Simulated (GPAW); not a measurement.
# Cu2HgGeS4 (I-42m): the Cu K absorption edge, part 3 of 3

What does one-electron theory with a core hole give for the Cu K edge of Cu2HgGeS4 (I-42m)?

GPAW 26.7.0; X-ray absorption from dipole matrix elements to empty bands, plane-wave PAW LDA.

So far. Step 4 (Spectrum with XCH, Cu atom 3): Main maxima below 30 eV (height): 5.4 eV (1.39), 8.4 eV (0.98), 11.8 eV (1.13), 16.6 eV (1.20) and 28.4 eV (1.19). A K edge sees empty p states on the absorber. Step 4 (Spectrum with XCH, Cu atom 3): The total-energy difference is 8991.76 eV. One term is added: -29.79 eV, since the hole is spin-paired here and a spin-polarised one costs that much less in the free atom (computed apart). The photon energy is then 8961.97 eV. The tabulated edge of the element is 8979 eV.

## (6) Spectrum with XCH, Cu atom 3

A test of how far the result depends on this setting.

Changed against the first core-hole run: cutoff (eV) to 300.

xas.py

```python
import numpy as np
from ase import Atoms
from ase.parallel import parprint, paropen
from gpaw import GPAW, PW, FermiDirac, Mixer, MixerDif, setup_paths
from gpaw.test import gen
setup_paths.insert(0, '.')
gen('Cu', name='fch1s', xcname='LDA', corehole=(1, 0, 1), write_xml=True)
from gpaw.mpi import world
world.barrier()

atoms = Atoms('HgGeCu2S4',
    cell=[[-5.4873, 0, 0],
     [0, 5.4873, 0],
     [2.74365, -2.74365, -5.27115]],
    scaled_positions=[[0, 0, 0],
     [0.5, 0.5, 0],
     [0.25, 0.75, 0.5],
     [0.75, 0.25, 0.5],
     [0.4, 0.4, 0.2642],
     [0.1358, 0.6, 0.7358],
     [0.8642, 0.8642, 0.2642],
     [0.6, 0.1358, 0.7358]],
    pbc=True)
atoms.calc = calc = GPAW(legacy_gpaw=True, mode=PW(300, force_complex_dtype=True), xc='LDA', setups={2: 'fch1s'},
    kpts={'size': (5, 5, 5), 'gamma': True}, occupations=FermiDirac(0.1),
    charge=-1, mixer=Mixer(0.1, 5, 50), maxiter=150,
    convergence={'density': 0.0001, 'eigenstates': 1e-6}, txt='scf.txt')
energy = atoms.get_potential_energy() + calc.get_reference_energy()
ef = calc.get_fermi_level()
out = dict(energy=energy, fermi=ef, forces=atoms.get_forces().tolist())
parprint(f'all-electron energy {energy:.4f} eV, Fermi level {ef:.4f} eV')
ev = np.array([[calc.get_eigenvalues(k, s) for k in range(len(calc.get_ibz_k_points()))] for s in range(calc.get_number_of_spins())])
out['homo'], out['lumo'], out['counts'] = ev[ev < ef].max(), ev[ev > ef].min(), sorted(set((ev < ef).sum((0, 2)).tolist()))
out['filled'] = (ev[:, 0] < ef).sum(1).tolist()

from ase.units import Ha
from gpaw.xas import dipole_matrix_elements
nb = int(calc.get_number_of_electrons() / 2) + 97
top, nb = nb, nb + 8 + nb // 12
nscf = calc.fixed_density(kpts={'size': (5, 5, 5), 'gamma': True}, nbands=nb,
    convergence={'bands': top, 'eigenstates': 5e-3}, maxiter=60, txt='nscf.txt')
cell = atoms.cell.array
ops = [cell.T @ U.T @ np.linalg.inv(cell.T) for U in nscf.wfs.kd.symmetry.op_scc]
E = np.arange(-6, 34, 0.1)
fwhm = np.interp(E, [4, 25], [1.55, 3.5])
Y, X, zero, highest = 0, 0, 1e9, 1e9
for spin in range(nscf.get_number_of_spins()):
    wfs = nscf.wfs
    mine = wfs.bd.get_slice()  # this rank's bands
    A = dipole_matrix_elements(wfs.setups[2])
    eps = np.zeros((wfs.kd.nibzkpts, nb))
    d = np.zeros((3, A.shape[1], wfs.kd.nibzkpts, nb), complex)
    for kpt in wfs.kpt_u:
        if kpt.s == spin and 2 in kpt.P_ani:
            eps[kpt.k, mine] = kpt.eps_n * Ha
            d[:, :, kpt.k, mine] = (kpt.weight * wfs.nspins / 2) ** 0.5 * np.inner(A, kpt.P_ani[2])
    world.sum(eps)
    world.sum(d)
    T = np.einsum('amkn,bmkn->abkn', d, d.conj()).real
    T = sum(np.einsum('ai,ijkn,bj->abkn', R, T, R) for R in ops) / len(ops)
    empty = eps > ef
    zero, highest = min(zero, eps[empty].min()), min(highest, eps[:, top - 1].min())
    lines = [(eps, T, empty)] if spin == 0 else lines + [(eps, T, empty)]
for eps, T, empty in lines:
    f = np.einsum('aakn->akn', T).reshape(3, -1)
    x = eps.ravel() - zero
    w = np.interp(x, E, fwhm) / 2.35482
    g = np.exp(-0.5 * ((E[:, None] - x) / w) ** 2) / (w * (2 * np.pi) ** 0.5)
    Y = Y + (f * empty.ravel()) @ g.T
    X = X + (f * ~empty.ravel()) @ g.T
out.update(E=E.round(2).tolist(), xas=Y.tolist(), xes=X.tolist(), zero=zero, valid=highest - zero, nk=len(eps), nb=nb)
for i in range(0, len(E), 10):
    parprint(f'{E[i]:7.2f}', *(f'{v:10.3e}' for v in Y[:, i]))
import json
with paropen('out.json', 'w') as f:
    json.dump(out, f)
```

Run with:

```bash
OMP_NUM_THREADS=1 mpirun -n 4 gpaw python xas.py
```

Numbers of over 12 decimals in the logs are rounded to 6 here.

Log:

```text
Input parameters:
  charge: -1
  convergence: {density: 0.0001,
                eigenstates: 1e-06}
  kpts: {gamma: True,
         size: (5, 5, 5)}
  maxiter: 150
  mixer: {backend: pulay,
          beta: 0.1,
          method: separate,
          nmaxold: 5,
          weight: 50}
  mode: {ecut: 300.0,
         force_complex_dtype: True,
         name: pw}
  occupations: {fixmagmom: False,
[...]
warnings.warn('Using symmetrized grid: ({},{},{}).\n'.format(*N_c))
<dir> UserWarning: Initial realspace grid (24,24,27) inconsistent with symmetries.
  warnings.warn(
<dir> UserWarning: Using symmetrized grid: (27,27,27).

  warnings.warn('Using symmetrized grid: ({},{},{}).\n'.format(*N_c))
all-electron energy -714127.6918 eV, Fermi level 6.7838 eV
[...]
32.00  1.579e-07  1.579e-07  1.593e-07
  33.00  1.496e-07  1.496e-07  1.468e-07
[key lines of the parts left out:]
Converged after 15 iterations.
Dipole moment: (0.309898, 0.309898, 0.000000) |e|*Ang
Free energy:    -43.320013
Fermi level: 6.78377
```

Wall time 37 s (4 MPI ranks of Intel Xeon Platinum 8488C (Sapphire Rapids), shared host); peak memory 0.29 GiB; 2.5 min of CPU time.

| E (eV) | first run | this run |
| --- | --- | --- |
| -2.0 | 0.00 | 0.00 |
| -1.0 | 0.01 | 0.01 |
| 0.0 | 0.08 | 0.08 |
| 1.0 | 0.29 | 0.29 |
| 2.0 | 0.52 | 0.52 |
| 3.0 | 0.77 | 0.77 |
| 4.0 | 1.18 | 1.18 |
| 5.0 | 1.35 | 1.36 |
| 6.0 | 1.32 | 1.32 |
| 7.0 | 1.00 | 1.00 |
| 8.0 | 0.96 | 0.96 |
| 9.0 | 0.95 | 0.95 |
| 10.0 | 0.93 | 0.93 |
| 11.0 | 1.08 | 1.08 |
| 12.0 | 1.13 | 1.13 |
| 13.0 | 1.10 | 1.10 |
| 14.0 | 1.11 | 1.11 |
| 15.0 | 1.13 | 1.13 |
| 16.0 | 1.18 | 1.18 |
| 17.0 | 1.19 | 1.19 |
| 18.0 | 1.13 | 1.13 |
| 19.0 | 1.04 | 1.04 |
| 20.0 | 0.97 | 0.96 |
| 21.0 | 0.93 | 0.93 |
| 22.0 | 0.93 | 0.92 |
| 23.0 | 0.91 | 0.91 |
| 24.0 | 0.91 | 0.91 |
| 25.0 | 0.95 | 0.95 |
| 26.0 | 1.03 | 1.03 |
| 27.0 | 1.12 | 1.12 |
| 28.0 | 1.18 | 1.18 |
| 29.0 | 1.18 | 1.17 |
| 30.0 | 1.11 | 1.11 |

The scaled spectrum changes by 0 % r.m.s. The highest intensity below 24 eV stays at 5.4 eV.

The photon energy of the zero moves by +0.00 eV.

## (7) What came out

* absorber and edge: Cu K, atom 3 of the ground-state input (counted from 1)
* surroundings: 4 S at 2.31 Å (tetrahedral, site symmetry -4)
* highest intensity below 24 eV: 5.4 eV above the zero, height 1.39
* photon energy of the zero, with the added terms: 8962.0 eV (raw 8991.8 eV; LDA puts this hole about 18 eV below PBE, itself good to a few eV)

What this shows: The Cu K edge of atom 3, with 4 S at 2.31 Å (tetrahedral, site symmetry -4), has its highest intensity of the first 24 eV at 5.4 eV above the zero, near 8967 eV in photon energy (LDA puts this hole about 18 eV below PBE, itself good to a few eV), 1.4 times the mean level of the first 20 eV (Gaussian full width 1.55 eV up to 4 eV, rising linearly to 3.5 eV at 25 eV). Changing the cutoff (eV) to 300 alters the shape by 0 % r.m.s., so this setting is converged. At the Cu K edge of atom 3 polarisation matters most near 3.2 eV, where the curves differ by 0.5 on this scale. 1 further run of this session is left out of this account as redundant. The script folds with a Gaussian, whereas the core hole's own line is a Lorentzian, so the onset is too steep and the first peak too high. The unit cell's mesh shows no gap over 0.35 eV. That is right for a metallic compound; for a small-gap or correlated insulator it would be the fault of the functional or of the assumed magnetic order, and the hole would be screened too well. The holes are only 5.5 Å apart, so the shape is probably not converged with cell size; no larger cell was run here. The structure is a published determination, not relaxed.

[Banner, clock and machine lines of the logs are left out without a mark of their own.]

[Logs are printed without paths, hosts, clocks, repeated set-up lines and the standing remarks that a program may print on its own settings, such as how far it seeks lower states.]

[Hosts, paths, dates, database ids (printed as entryN), source tags and the programs' standing remarks are cut or masked in the printed files.]

[Lists of maxima count a maximum above −3 eV only where it reaches 4 % of the highest in the window and stands out from its surroundings by 2 % of it (1.5 % where it reaches 55 %); shoulders and weaker maxima are passed over, and of the rest the first, up to two pre-edge ones and the few strongest are named.]
